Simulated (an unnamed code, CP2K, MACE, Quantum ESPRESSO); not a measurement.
# How stiff is a relaxed frame of amorphous polyoxymethylene (as short chains C9O8H20) from 400 K (111 atoms)? Programs compared

Aim: pressure against volume for a relaxed frame of amorphous polyoxymethylene (as short chains C9O8H20) from 400 K (111 atoms), with plane waves as the reference.

The results are calculated values.

**1. The structure**

The cell holds 111 atoms (27 C, 24 O and 60 H), with edges of 10.11, 10.11 and 10.11 Å. Recipe: 3 polyoxymethylene chains of 7 units with methyl end groups placed at random, at 1.24 g/cm³; overlaps pushed apart, then 20 ps at 800 K with MMFF94 bonds, angles, torsions, charges and radii (Halgren, J. Comput. Chem. 17, 490 (1996)) in harmonic and 12-6 forms. Snapshot after 30 ps at 400 K and fixed volume. Then the atoms were relaxed with MACE MPA-0 medium in the fixed cell. Then the atoms were relaxed with CP2K double zeta, PBE+D3(BJ).

Bonds by pair of elements; cutoffs follow the first minimum of g(r), held within bounds set by covalent radii, and pairs that aren't listed don't count as bonded:

```
pair A-B  cutoff (Å)  bonds  mean length (Å)  spread (Å)  shortest (Å)  B about A  A about B
     H-C        1.34     60              1.1       0.003          1.09          1       2.22
     C-O        1.73     48             1.42       0.017          1.39       1.78          2
```

**2. The reference input**

Quantum ESPRESSO 7.5: Kohn-Sham DFT, PBE+D3(BJ), SSSP efficiency 1.3.0 pseudopotentials, plane waves. Its input, pw.in, for the unchanged cell:

```
&control
  calculation = 'scf'
  pseudo_dir = './pseudo'
  outdir = './tmp'
  disk_io = 'none'
  tprnfor = .true.
  tstress = .true.
/
&system
  ibrav = 0
  nat = 111
  ntyp = 3
  ecutwfc = 60
  ecutrho = 480
  nosym = .true.
  occupations = 'smearing'
  smearing = 'fd'
  degauss = 0.003675
  vdw_corr = 'dft-d3'
  dftd3_version = 4
  dftd3_threebody = .false.
/
&electrons
  conv_thr = 5.5e-07
  electron_maxstep = 100
  mixing_beta = 0.4
  mixing_mode = 'plain'
  diagonalization = 'david'
/
ATOMIC_SPECIES
C 12.011 C.upf
O 15.999 O.upf
H 1.008 H.upf
CELL_PARAMETERS angstrom
10.11090 0.00000 0.00000
0.00000 10.11090 0.00000
0.00000 0.00000 10.11090
ATOMIC_POSITIONS crystal
C 0.31761 0.07613 0.57477
O 0.37145 0.20591 0.55551
C 0.27229 0.29962 0.52867
O 0.33303 0.42426 0.55600
[... 105 atom lines left out ...]
H 0.10182 0.89295 0.39430
H 0.11356 0.76504 0.27083
K_POINTS gamma
```

```console
$ OMP_NUM_THREADS=1 mpirun -np 4 pw.x -in pw.in > output.txt
```

Run time: 61 s. Hardware: 4 MPI ranks of Arm Neoverse V2, shared host; peak memory 2.6 GiB; 4.1 min of CPU time.

It converged with an r.m.s. force component of 0.12 eV/Å and a pressure of -0.59 GPa.

**3. The levels**

Every level solves the same cells as single points. CPU time is summed over a level's finished runs, on a host shared with the other runs, so it is rough; the force column is the median over cells of the r.m.s. difference of force components from the reference.

| level | basis or training data | k-points | runs finished | CPU time | peak memory (GiB) | force difference (meV/Å) |
| --- | --- | --- | --- | --- | --- | --- |
| QE, PBE+D3(BJ) | plane waves, SSSP efficiency, 60/480 Ry | Γ | 5 of 5 | 21 min | 2.7 | reference |
| MACE MPA-0 medium | trained on PBE(+U) plane-wave data | - | 5 of 5 | - | - | 121 |

Runs without a converged result: CP2K 2026.2, 3 relaxations (not converged). A level enters a table below only where it finished every cell that the table needs.

The reference's own r.m.s. force component runs from 116 to 120 meV/Å over these cells.

**4. Pressure against volume**

The cell is scaled evenly, and at each volume CP2K double zeta, PBE+D3(BJ) relaxes the atoms again before the single points. The unchanged volume is 9.312 Å³ an atom. Pressures in GPa:

```
            level   -6 %   -3 %      0   +3 %   +6 %
   QE, PBE+D3(BJ)  -0.07  -0.39  -0.59  -0.86  -0.95
MACE MPA-0 medium   3.91   3.07   2.38   1.64   1.19
```

Energy less that of the unchanged cell at the same level, in meV an atom:

```
            level   -6 %  -3 %   +3 %   +6 %
   QE, PBE+D3(BJ)   1.72  0.40   0.01   0.33
MACE MPA-0 medium  11.14  5.38  -3.67  -6.31
```

**5. Moduli**

From the three volumes nearest the unchanged one: B from the slope of pressure against ln V and from the curvature of the energy, the pressure that the slope of the energy implies, and the volume change at which the printed pressure crosses zero (a dash if it doesn't within the range).

```
            level  B from pressures (GPa)  B from energies (GPa)  printed pressure (GPa)  pressure from energies (GPa)  zero pressure at (%)
   QE, PBE+D3(BJ)                     7.8                    7.8                   -0.59                          0.11                     -
MACE MPA-0 medium                    23.9                   32.6                    2.38                          2.59                     -
```

As a check by hand on the reference: from -3 to +3 % the pressure falls by 0.47 GPa while ln V grows by 0.0600, a ratio of 7.8 GPa.

Gap between the highest filled and the lowest empty level on the runs' k-points, in eV:

```
         level  -6 %  -3 %     0  +3 %  +6 %
QE, PBE+D3(BJ)  5.30  5.29  5.23  5.20  5.14
```

**6. What came out**

The plane-wave reference (PBE+D3(BJ)) gives a bulk modulus of 7.8 GPa from its pressures, at a volume where its pressure is -0.59 GPa, and the pressure stays negative over the whole range. Learned potentials: MACE MPA-0 medium 23.9 GPa (+205 %); its pressure lies +2.97 GPa from the reference's. Moduli from the energies run from 8 to 33 GPa and part from those from pressures by as much as +37 % (MACE MPA-0 medium); they rest on small differences of energy, and for levels other than CP2K double zeta, PBE+D3(BJ) they hold the work of leftover forces.

The learned potentials carry no dispersion term, which the reference has. The reference's gap falls as the cell grows, from 5.30 eV at -6 % to 5.14 eV at +6 %.

Caveats: The atoms follow CP2K double zeta, PBE+D3(BJ), not each level's own minimum, so these moduli only approach relaxed ones and hang on that choice. Three points at finite strain give rough moduli, at the given volume rather than at zero pressure. Pressures at a fixed plane-wave cutoff or in a small atom-centred basis hold some basis error. The reference samples only Γ, in a cell whose shortest periodic width is 10 Å. The reference isn't exact: its cutoffs and mesh weren't converged further here. Where levels are smeared, the DFT runs use Fermi–Dirac occupations at 580 K (0.05 eV), and energies are free energies. Some relaxations stopped short of their force threshold.

[Logs are printed without paths, hosts, clocks, repeated set-up lines and the standing remarks that a program may print on its own settings, such as how far it seeks lower states.]

[Hosts, paths, dates, database ids (printed as entryN), source tags and the programs' standing remarks are cut or masked in the printed files.]

[The MMFF94 radii named for the starting cell were scaled by 0.96; in molecules described by MMFF94, hydrogen bound to N, O or S took a small fixed 12-6 site in their place.]
